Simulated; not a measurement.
Records of electronic-structure calculations.

```
Co3S4 (Fd-3m): relaxation for a chemical potential
1.0
     0.00000    4.73990    4.73990
     4.73990    0.00000    4.73990
     4.73990    4.73990    0.00000
Co S
6 8
Direct
  0.12500 0.12500 0.62500
  0.12500 0.62500 0.12500
  0.62500 0.12500 0.12500
  0.12500 0.12500 0.12500
  0.75000 0.75000 0.75000
  0.50000 0.50000 0.50000
  0.36259 0.36259 0.36259
  0.33777 0.88741 0.88741
  0.88741 0.88741 0.33777
  0.88741 0.33777 0.88741
  0.36259 0.36259 0.91223
  0.36259 0.91223 0.36259
  0.88741 0.88741 0.88741
  0.91223 0.36259 0.36259
# method: plane-wave PAW DFT, r2SCAN; relaxation of a reference phase for chemical potentials; PAW set soft_1
# program: unnamed code
# settings: cutoff 500 eV, 7×7×7 k-mesh, smearing width 0.05 eV, PAW set soft 1, starting moments on Co, summing to 15 μB
# cost: 1 run, 5.3 min in all on 4 threads of Arm Neoverse N1, shared host (the runs of this entry)
# notes: In doubt: warnings of the run leave room for a lower electronic state, so energies may not be the lowest and differences between runs may mislead; on Fe and Co compounds r2SCAN can change the orbital order between nearby geometries, unless the shell is half filled, which bears on forces and vibrations. The run is spin-polarised, with a total moment of 5.87 μB a cell (absolute 5.94). The program’s warnings: other magnetic order.
# formation energy from Co (hcp) and S (Pnnm): -0.541 eV/atom
# volume per atom, start and end: 15.18 and 15.21 Å³
# cell vectors at the end, lengths: 6.703, 6.703, 6.703 Å
# total moment per atom: 0.42 μB
```

[Logs are printed without paths, hosts, clocks, repeated set-up lines and the standing remarks that a program may print on its own settings, such as how far it seeks lower states.]

[Hosts, paths, dates, database ids (printed as entryN), source tags and the programs' standing remarks are cut or masked in the printed files.]
